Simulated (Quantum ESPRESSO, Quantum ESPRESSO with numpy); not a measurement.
## BAs: electron mobility, acoustic against temperature, fitted and tested on a withheld row

System: BAs, 2 B and 2 As in the cell, space group P6_3mc. Cell as run: a = 3.341, b = 3.341, c = 5.531 Å, angles 90.0, 90.0, 120.0°, 4 atoms. From the study “What limits the mobility in BAs”.

Method: DFT LDA, scalar-relativistic, plane waves, GBRV ultrasoft pseudopotentials (Quantum ESPRESSO 7.5). Settings shared by all rows: cutoff 40 Ry, fixed occupations. The relaxation-time mobilities include in-scattering, computed again from the inputs after a first pass without it. Two models stand side by side: the polaron model dresses the carrier and counts polar modes alone, while the relaxation-time model keeps the bare mass and adds acoustic and impurity scattering, so their mobilities need not agree. Hellwarth's formula also reads low where kT is well under the phonon energy, by about 3kT/2ħω. These are closed-form models on parabolic, isotropic bands, good for trends.

Models at n = N_ionised = 1e16 cm^-3; no intervalley or optical deformation scattering.

Computed values, one withheld:

```
temperature (K)  electron mobility, acoustic (cm²/Vs)
            100                                  9860
            150                                  5370
            200                                     ?
            300                                  1900
            400                                  1230
            500                                   882
            700                                   532
```

Q: Choose a law, fit it, and give the withheld electron mobility, acoustic (temperature = 200 K).

**Law.** Phonon-limited mobilities often follow a power of the temperature over a limited range, a straight line of ln μ against ln T. Only rows from 200 K up are used. In symbols, ln μ = c0 + c1 ln T, with electron mobility, acoustic in cm²/Vs.

**Fit.** Least squares on 4 rows: the means are 6.11525 for ln T and 6.9308 for ln μ; the sums about the means are Sxx = 0.384441 and Sxy = -0.577272. So c1 = Sxy/Sxx = -1.5016 and c0 = 6.9308 − c1 × 6.11525 = 16.113.

```
temperature (K)    ln T    ln μ  computed     fit  computed − fit
            300  5.7038  7.5496      1900  1897.3             2.7
            400  5.9915  7.1148      1230  1231.7            -1.7
            500  6.2146  6.7822       882   881.1             0.9
            700  6.5511  6.2766       532   531.6             0.4
```

The exponent is c1 = -1.5, so μ goes as T^-1.5 over this range. This recovers the T^(−3/2) law that the deformation-potential formula has built in.

**Prediction.** At temperature = 200 K, ln T = 5.2983, the fit gives ln μ = 8.1571, so the law predicts 3488.0 cm²/Vs. The computed value is 3490 cm²/Vs, 2.0 above the prediction (0.1 % of it). The row lies beyond the fitted rows, so this is an extrapolation.

Measured cost of this study's runs, whether or not they are used above (LDA, BAs, 4 atoms, cutoff 40 Ry), on shared hosts:

| program | run | k-mesh | dense mesh | hardware | runs | wall time |
| --- | --- | --- | --- | --- | --- | --- |
| Quantum ESPRESSO's pw.x | SCF | 6×6×4 | – | 4 MPI ranks of Arm Neoverse V2 | 1 | 2.9 s |
| Quantum ESPRESSO's pw.x | cell relaxation | 9×9×4 | – | 4 MPI ranks of Arm Neoverse V2 | 1 | 21 s |
| Quantum ESPRESSO's pw.x | SCF | 9×9×4 | – | 4 MPI ranks of Arm Neoverse V2 | 1 | 5.1 s |
| Quantum ESPRESSO's pw.x | states at fixed density | 24×24×10 | 24×24×10 | 4 MPI ranks of Arm Neoverse V2 | 1 | 38 s |
| Quantum ESPRESSO's pw.x | bands at fixed density | – | – | 4 MPI ranks of Arm Neoverse V2 | 8 | 1.5 to 17 s each |
| Quantum ESPRESSO's pw.x | relaxation of atoms | 6×6×4 | – | 4 MPI ranks of Arm Neoverse V2 | 6 | 4 to 9.8 s each |
| Quantum ESPRESSO's ph.x | phonons by linear response | 9×9×4 | – | 4 MPI ranks of Arm Neoverse V2 | 1 | 81 s |
| Quantum ESPRESSO's dynmat.x | zone-centre modes, IR and Raman | 9×9×4 | – | 1 thread of Arm Neoverse V2 | 3 | 0.51 to 0.52 s each |

Each time is that of one step. Some steps read the files of earlier runs, which need not all be listed here.

[Launcher and loader lines and one remark on files are left out of these logs.]

[Logs are printed without paths, hosts, clocks, repeated set-up lines and the standing remarks that a program may print on its own settings, such as how far it seeks lower states.]

[Hosts, paths, dates, database ids (printed as entryN), source tags and the programs' standing remarks are cut or masked in the printed files.]
